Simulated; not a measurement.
# Optical spectrum of Ba2SrP2 (model structure), level by level, part 2 of 2

Aim: to see which settings the spectrum of Ba2SrP2 (model structure) depends on, and what each costs. The structure is a model built here, which may or may not match a known phase.

DFT, PBE, plane-wave PAW, default files, scalar-relativistic, independent-particle optical response without local fields.

So far. Step 4 (Functional LDA): The static polarisability goes from 9.23 to 9.78 Å, the least direct gap goes from 0.451 to 0.466 eV, the onset goes from 0.451 to 0.466 eV and the strongest peak goes from 2.43 to 2.40 eV, at about the same cost.

### Step 6. One more variant

In this try the input is made faulty on purpose, to show what that does.

This step: DFT, PBE, plane-wave PAW, default files, scalar-relativistic, independent-particle optical response without local fields.

The input, input.yaml:

```yaml
crystal:
  lattice:
    - [4.6975974202, 3.2e-09, 0.0]
    - [-2.3487987128, 4.068238701, 0.0]
    - [0.0, 0.0, 21.42]
  atoms:
    - { symbol: Ba, position: [0.0, 0.0, 0.3501872112] }
    - { symbol: Ba, position: [0.3333333333, 0.6666666667, 0.6498127888] }
    - { symbol: Sr, position: [0.6666666667, 0.3333333333, 0.5] }
    - { symbol: P, position: [0.0, 0.0, 0.5862630805] }
    - { symbol: P, position: [0.3333333333, 0.6666666667, 0.4137369195] }
kpoints:
  mp_grid: { grid: [7, 7, 1] }
scf:
  occupations: { method: gaussian, width: 0.02 }
  max_iter: 60
hamiltonian:
  xc: pbe
  pseudopotentials: { kind: paw }
output:
  optics:
    e_range: [0, 20]
    de: 0.05
    sigma: 0.05
    nscf_kmesh: { grid: [9, 9, 1] }
    bands: { spectra_wanted_up_to: 20 }
    scissors: -8.0
```

Command:

```
> dft run input.yaml --threads 4 --pin off --max-ram 8192MiB --backend cpu --events-out ev --progress --plain --runs-dir out
```

Numbers of over 12 decimals in the logs are rounded to 6 here.

Output:

```text
Engine: dft, x86_64-unknown-linux-gnu
Pseudopotentials: kind: paw
Pseudopotential: Ba, paw, valence charge 10, recommended cutoff 420 eV (normal), Ba.paw
Pseudopotential: Sr, paw, valence charge 10, recommended cutoff 420 eV (normal), Sr.paw
Pseudopotential: P, paw, valence charge 5, recommended cutoff 420 eV (normal), P.paw
Functional definition: PBE
  parameter kappa = 0.804
  parameter beta = 0.066725
  exchange = pbe_x(kappa = kappa, mu = beta*pi^2/3)
  correlation = pbe_c(beta = beta)
Crystal: 5 atoms, lattice volume = 409.356 Å³
Basis set: ecut = 420 eV, 7985 PW (Γ)
Bands: 25, of which v1, the nominal top of the filled ones, is band 20 counted from 1 (19 counted from 0)
Symmetry: 12 space group operations
Space group: P-3m1 (ITA 164), of the structure as read, at distance tolerance 7.4e-5 Å
k-points: 8 of 49
Non-local potential: Ba, projectors of the file, l = 0: 3, l = 1: 2, l = 2: 2, l = 3: 2
Non-local potential: Sr, projectors of the file, l = 0: 3, l = 1: 2, l = 2: 2
Non-local potential: P, projectors of the file, l = 0: 2, l = 1: 2, l = 2: 2
PAW form: soft (Blöchl's): semilocal exchange-correlation on the pseudo side does not see the compensation charge
PAW one-centre angular grid: Ba, 194 points (default); XC on 64 Gauss nodes
PAW one-centre angular grid: Sr, 110 points (default); XC on 64 Gauss nodes
PAW one-centre angular grid: P, 110 points (default); XC on 64 Gauss nodes
Initial density: superposition of atomic densities (neutral atoms: chi_scale 0, normalization atom), corrected by the library's trained network
Initial wavefunctions: pseudopotential atomic-orbital guess
Functional: x = pbe(κ = 0.804, μ = 0.219515), c = pbe(β = 0.066725)
SCF iter   1: F=—  HF=-16959.172365 eV  |F-HF|=—  |Δ(HF+E_count)|=         —  Δρ=1.10e-3  dr2=6.67e-2  ethr=1.77e-3  ⟨swp⟩=15.8  Hψ=1615  notcnv=0
preconditioner: auto → Resta (q_TF=auto, 1.852 Å⁻¹)  ε∞=2.2  [insulator: Δε(μ)=0.442 eV  Ē_g=8.747 eV  σ=0.020 eV  W_gap=1.00  n_scr=54 (ndim 8)  ℏωp=9.7 eV  f_vac=0.510  D(μ)=0.00/eV (n_scr^D=0)  ε∞_Penn≈2.2  vacuum switching on, ρ_ref=5.5e-3 e/Å³]
SCF iter   2: F=—  HF=-16959.165674 eV  |F-HF|=—  |Δ(HF+E_count)|=   6.69e-3  Δρ=1.03e-3  dr2=2.43e-2  ethr=1.67e-4  ⟨swp⟩=3.5  Hψ=359  notcnv=0  defer=8
SCF iter   3: F=—  HF=-16959.165808 eV  |F-HF|=—  |Δ(HF+E_count)|=   1.33e-4  Δρ=5.61e-4  dr2=1.79e-2  ethr=6.08e-5  ⟨swp⟩=3.9  Hψ=316  notcnv=0  defer=8
SCF iter   4: F=—  HF=-16959.164449 eV  |F-HF|=—  |Δ(HF+E_count)|=   1.36e-3  Δρ=1.99e-4  dr2=4.00e-4  ethr=4.48e-5  ⟨swp⟩=3.8  Hψ=292  notcnv=0  defer=8
SCF iter   5: F=—  HF=-16959.164684 eV  |F-HF|=—  |Δ(HF+E_count)|=   2.35e-4  Δρ=7.07e-5  dr2=3.66e-5  ethr=1.00e-6  ⟨swp⟩=2.8  Hψ=313  notcnv=0  defer=8
[...]
SCF iter   9: F=—  HF=-16959.164859 eV  |F-HF|=—  |Δ(HF+E_count)|=   1.09e-8  Δρ=1.66e-7  dr2=2.20e-10  ethr=1.24e-11  ⟨swp⟩=2.6  Hψ=330  notcnv=0  defer=8
SCF iter  10: F=—  HF=-16959.164859 eV  |F-HF|=—  |Δ(HF+E_count)|=  3.24e-10  Δρ=4.06e-8  dr2=1.94e-11  ethr=1.00e-12  ⟨swp⟩=2.6  Hψ=382  notcnv=0  defer=8
SCF iter  11: F=-16959.164859 eV  HF=-16959.164859 eV  |F-HF|=1.09e-11  |Δ(HF+E_count)|=  2.18e-11  Δρ=9.38e-9  dr2=6.45e-13  ethr=1.00e-12  ⟨swp⟩=12.4  Hψ=784  notcnv=0
SCF 1 converged in 11 iterations: F = -16959.164859 eV  dr2 = 6.45e-13
[...]
NSCF: frozen V_eff on 12 k-points
WARN: output.optics: the band pass at 220 bands failed: optics analysis refused: output.optics.scissors = -8 eV cannot be applied: the least direct gap is 0.450949 eV, at k = (0.000000, 0.000000, 0.000000) in fractional coordinates (k-point 0, solve channel 0, both counted from 0), and the shift would move that transition to zero photon energy or below. Give a shift above -0.450949 eV, or none. The run goes on with spectra that are summed over 25 bands without it; where that sum gives spectra that were to be completed, the notice optics_band_completion says what they give
NSCF: frozen V_eff on 12 k-points
WARN: output.optics: not made: optics analysis refused: output.optics.scissors = -8 eV cannot be applied: the least direct gap is 0.450949 eV, at k = (0.000000, 0.000000, 0.000000) in fractional coordinates (k-point 0, solve channel 0, both counted from 0), and the shift would move that transition to zero photon energy or below. Give a shift above -0.450949 eV, or none. The run goes on to what it still can, and will not end as completed
SCF converged after 11 iterations
Free energy (F): -16959.164859 eV
Harris-Foulkes:  -16959.164859 eV  (|F-HF|=1.09e-11)
Internal energy: -16959.164859 eV  (E = F + TS)
E sigma→0 (E₀):  -16959.164859 eV
Fermi energy:    1.833318 eV
--- Per-component energies (eV) ---
  E_band       = -393.988265
  E_kinetic    = 720.535618
  E_local      = -11082.941376  (includes V_loc(G=0)·N_el)
  E_nonlocal   = 384.452616
  E_hartree    = 5132.881511
  E_xc         = -632.130398
  E_vxc        = -554.375152  (∫ρ·V_xc dr)
  E_paw        = -14285.218344  (= ΣΔE_a)
  E_vpaw       = -127.423021  (= ΣTr[D̂ρ^β])
  E_aug_tail   = 0.000001  (compensation charges beyond the density's cutoff)
  E_ewald      = 2803.255512
  E_smearing   = -0.000000  (= −TS)
  E_closure    = 0.000000  (closes the sum)
  Σ components = -16959.164859   (vs F -16959.164859, Δ=0.00e0)
--- Band table (eV; the first three rows and the last of 8) ---
  k-point 0: bands = [... 16 lower, 1.1506, 1.1506, 1.5221, 1.5221, 1.9730, 2.2656, 3.3898, 4.3127, ... 1 higher]
  k-point 1: bands = [... 16 lower, 1.1123, 1.2241, 1.4575, 1.5555, 2.2688, 2.3973, 3.6170, 4.3514, ... 1 higher]
  k-point 2: bands = [... 16 lower, 0.9246, 1.3736, 1.6020, 1.6311, 2.6983, 2.7486, 3.8548, 4.0259, ... 1 higher]
  k-point 7: bands = [... 16 lower, 1.2088, 1.3200, 1.4182, 1.6254, 3.5133, 3.5386, 3.7851, 3.9954, ... 1 higher]
Error: optics analysis refused: output.optics.scissors = -8 eV cannot be applied: the least direct gap is 0.450949 eV, at k = (0.000000, 0.000000, 0.000000) in fractional coordinates (k-point 0, solve channel 0, both counted from 0), and the shift would move that transition to zero photon energy or below. Give a shift above -0.450949 eV, or none
```

Elapsed: 14 s, on 4 threads of Intel Xeon Platinum 8488C (Sapphire Rapids), shared host; peak memory 1.6 GiB.

The run ended with an error after its SCF cycle had converged; no result of it is taken.

The program's message: “Error: optics analysis refused: output.optics.scissors = -8 eV cannot be applied: the least direct gap is 0.450949 eV, at k = (0.000000, 0.000000, 0.000000) in fractional coordinates (k-point 0, solve …”

The fault put into the input: a negative scissors shift larger than the direct gap (output.optics.scissors = -8.0).

The base run's input doesn't have this fault.

### Step 7. Settings drawn wide

The geometry of step 3 again, with the mixing changed.

A run with unusual but legal settings.

input.yaml: that of step 6 with these lines changed.

```diff
@@ -15,3 +15,3 @@
   occupations: { method: gaussian, width: 0.02 }
-  max_iter: 60
+  mixing: { preconditioner: none }
 hamiltonian:
@@ -26,2 +26 @@
     bands: { spectra_wanted_up_to: 20 }
-    scissors: -8.0
```

Output:

```text
[...]
Crystal: 5 atoms, lattice volume = 409.356 Å³
Basis set: ecut = 420 eV, 7985 PW (Γ)
Bands: 25, of which v1, the nominal top of the filled ones, is band 20 counted from 1 (19 counted from 0)
[...]
k-points: 8 of 49
[...]
SCF 1 converged in 12 iterations: F = -16959.164859 eV  dr2 = 4.86e-13
[...]
SCF converged after 12 iterations
Free energy (F): -16959.164859 eV
[...]
Fermi energy:    1.833317 eV
[...]
(head of the table of spectra)
# eps_inf(xx yy zz) = 6.412882 6.412882 5.587664
# eps_inf_bands = all
# eps_inf_summed_bands(xx yy zz) = 6.408579 6.408579 5.583438
# eps_inf_completed(xx yy zz) = 6.412882 6.412882 5.587664
# k_sum = mesh_cells
# eps2_relative_error = 0.0007
# eps_inf_relative_error = 0.0037
# f_sum_n_eff(xx yy zz) = 37.343503 37.343503 37.457364 of n_electrons = 40.000000
# f_sum_n_eff_momentum_only(xx yy zz) = 37.340993 37.340993 37.275348
# n_bands = 155
# n_bands_set_by = photon_energy
# valid_up_to_ev = 22.883727
# evaluated_top_ev = 59.400000
# all_electron_strengths = true
# band_completion = completed
# lanczos_steps = 6
# wanted_up_to_ev = 20.000000
# change_inside_cells = 0.0001 (estimated)
```

It took 92 s on 4 threads; peak memory 2.4 GiB.

Numbers from this step:

```
static polarisability along x                         : 9.227 Å
onset (0.5 % absorbance, or the direct gap if higher) : 0.4509 eV
strongest absorbance peak                             : 2.427 eV
peak absorbance                                       : 16.11 %
least direct gap on the mesh                          : 0.4509 eV
spectra valid up to                                   : 22.88 eV
electrons in the f-sum                                : 37.34
```

The absorbance of the free sheet has structure finer than the step of the table below, so its rows give means over 0.5 eV, whole bins alone (the curve runs from 0 to 20 eV). Peaks (eV: height): base run 2.45: 15.6, 2.65: 14.8, 4.15: 13.8, 4.75: 15.4, 5.05: 15.8, 5.40: 15.6, 17.95: 14.7; settings drawn wide 2.45: 15.6, 2.65: 14.8, 4.15: 13.8, 4.75: 15.4, 5.05: 15.8, 5.40: 15.6, 17.95: 14.7.

The runs together. Absorbance of the free sheet against photon energy; means over each step:

```csv
photon energy (eV),base run (%),settings drawn wide (%)
0.5,1.04,1.04
1.0,2.52,2.52
1.5,3.38,3.38
2.0,5.88,5.88
2.5,12.3,12.3
3.0,12.0,12.0
3.5,9.52,9.52
4.0,11.7,11.7
4.5,12.5,12.5
5.0,14.3,14.3
5.5,14.1,14.1
6.0,10.9,10.9
6.5,12.0,12.0
7.0,8.55,8.55
7.5,6.94,6.94
8.0,5.10,5.10
8.5,3.68,3.68
9.0,3.11,3.11
9.5,3.34,3.34
10.0,3.39,3.39
10.5,3.34,3.34
11.0,3.79,3.79
11.5,3.82,3.82
12.0,3.51,3.51
12.5,3.45,3.45
13.0,3.00,3.00
13.5,2.37,2.37
14.0,3.24,3.24
14.5,8.64,8.64
15.0,8.16,8.16
15.5,7.29,7.29
16.0,8.71,8.71
16.5,9.98,9.98
17.0,7.90,7.90
17.5,10.8,10.8
18.0,13.5,13.5
18.5,9.58,9.58
19.0,9.05,9.05
19.5,6.08,6.08
```

The static polarisability stays at 9.23 Å, the least direct gap stays at 0.451 eV, the onset stays at 0.451 eV and the strongest peak stays at 2.43 eV, at about the same cost.

### Step 8. Biaxial strain, x +2.0 %, y +2.0 %

How does the response follow a deformation of the cell?

input.yaml: that of step 7 with these lines changed.

```diff
@@ -2,4 +2,4 @@
   lattice:
-    - [4.6975974202, 3.2e-09, 0.0]
-    - [-2.3487987128, 4.068238701, 0.0]
+    - [4.7915493686, 3.2e-09, 0.0]
+    - [-2.3957746871, 4.149603475, 0.0]
     - [0.0, 0.0, 21.42]
@@ -15,3 +15,2 @@
   occupations: { method: gaussian, width: 0.02 }
-  mixing: { preconditioner: none }
 hamiltonian:
```

Output:

```text
[...]
Crystal: 5 atoms, lattice volume = 425.895 Å³
Basis set: ecut = 420 eV, 8231 PW (Γ)
Bands: 25, of which v1, the nominal top of the filled ones, is band 20 counted from 1 (19 counted from 0)
[...]
k-points: 8 of 49
[...]
SCF 1 converged in 11 iterations: F = -16959.130608 eV  dr2 = 3.45e-12
[...]
SCF converged after 11 iterations
Free energy (F): -16959.130608 eV
[...]
Fermi energy:    1.686702 eV
[...]
(head of the table of spectra)
# eps_inf(xx yy zz) = 6.170392 6.170392 5.656837
# eps_inf_bands = all
# eps_inf_summed_bands(xx yy zz) = 6.166418 6.166418 5.652975
# eps_inf_completed(xx yy zz) = 6.170392 6.170392 5.656837
# k_sum = mesh_cells
# eps2_relative_error = 0.0006
# eps_inf_relative_error = 0.0038
# f_sum_n_eff(xx yy zz) = 37.409751 37.409751 37.544028 of n_electrons = 40.000000
# f_sum_n_eff_momentum_only(xx yy zz) = 37.356635 37.356635 37.303314
# n_bands = 163
# n_bands_set_by = photon_energy
# valid_up_to_ev = 23.328562
# evaluated_top_ev = 60.450000
# all_electron_strengths = true
# band_completion = completed
# lanczos_steps = 5
# wanted_up_to_ev = 20.000000
# change_inside_cells = 0.0001 (estimated)
```

It took 1.7 min on 4 threads; peak memory 2.4 GiB.

This step gave:

* static polarisability along x: 8.813 Å
* onset (0.5 % absorbance, or the direct gap if higher): 0.4679 eV
* strongest absorbance peak: 2.403 eV
* peak absorbance: 16.28 %
* least direct gap on the mesh: 0.4679 eV
* bands summed: 163
* spectra valid up to: 23.33 eV
* program's estimate of the k-sum error in Im epsilon: 0.06 %
* electrons in the f-sum: 37.41

The atoms keep their fractional positions in the strained cell; they aren't relaxed.

The absorbance of the free sheet has structure finer than the step of the table below, so its rows give means over 1 eV, whole bins alone (the curve runs from 0 to 20 eV). Peaks (eV: height): base run 2.5: 15.6, 2.6: 14.8, 4.2: 13.8, 4.8: 15.4, 5.0: 15.8, 5.4: 15.6, 17.9: 14.7; biaxial strain, x +2.0 %, y +2.0 % 2.4: 16.3, 2.6: 13.2, 4.6: 15.2, 6.2: 14.1, 16.4: 12.3, 17.9: 15.8, 18.6: 11.1.

The runs together. Absorbance of the free sheet against photon energy; means over each step:

```csv
photon energy (eV),base run (%),"biaxial strain, x +2.0 %, y +2.0 % (%)"
1,2.54,2.38
2,6.89,6.77
3,11.5,11.2
4,11.2,11.5
5,13.9,14.3
6,12.1,11.2
7,8.77,7.57
8,5.37,4.25
9,3.15,2.92
10,3.28,3.20
11,3.82,3.58
12,3.51,3.31
13,2.93,2.53
14,4.42,3.32
15,7.88,7.71
16,9.13,9.23
17,8.75,8.97
18,11.9,11.9
19,8.74,8.37
```

The static polarisability goes from 9.23 to 8.81 Å, the least direct gap goes from 0.451 to 0.468 eV, the onset goes from 0.451 to 0.468 eV and the strongest peak goes from 2.43 to 2.40 eV, at about the same cost.

### Step 9. Runs side by side

Missteps, static runs and runs along another axis are left out of this table.

Times are for 4 threads of Intel Xeon Platinum 8488C (Sapphire Rapids), shared host. Results by setting:

```csv
no.,run,static polarisability along x (Å),"onset (0.5 % absorbance, or the direct gap if higher) (eV)",strongest absorbance peak (eV),time,memory (GiB)
1,spectrum,9.227,0.4509,2.427,89 s,2.4
2,functional LDA,9.775,0.4663,2.398,89 s,2.5
3,settings drawn wide,9.227,0.4509,2.427,92 s,2.4
4,"biaxial strain, x +2.0 %, y +2.0 %",8.813,0.4679,2.403,1.7 min,2.4
```

### Step 10. Outcome

```yaml
static_polarisability_along_x: 9.23 Å
onset_0p5_absorbance_or_the_direct_gap_if_higher: 0.451 eV
strongest_absorbance_peak: 2.43 eV
peak_absorbance: 16.1 %
```

**Reading.** The static polarisability, missteps apart, moves most in “functional LDA” (+6 %) and “biaxial strain, x +2.0 %, y +2.0 %” (-4 %). It changes by under 1 % in “settings drawn wide”. In the base run the highest peak of the absorbance is 16.1 % of normally incident light, at 2.43 eV (E ∥ x, up to 20 eV). Across the runs of step 9 the static polarisability along x runs from 8.81 Å (biaxial strain, x +2.0 %, y +2.0 %) to 9.78 Å (functional LDA). Excitons and phonon-assisted transitions are missing, and so are local fields; PBE gaps are as a rule too small, which pulls the onset down and the polarisability up. In the base run ε includes the program's bounded estimate of what the bands above those summed add. Spin-orbit coupling is left out of the base run although heavy atoms are present. In the base run the cell is 21.4 Å high, and the in-plane polarisability is (ε − 1) times that height over 4π; a run in another cell uses its own height. Besides steps told in other documents, this task had 1 step that ran out of time; those not told in a step above aren't shown.

[Logs are printed without paths, hosts, clocks, repeated set-up lines and the standing remarks that a program may print on its own settings, such as how far it seeks lower states.]

[Hosts, paths, dates, database ids (printed as entryN), source tags and the programs' standing remarks are cut or masked in the printed files.]
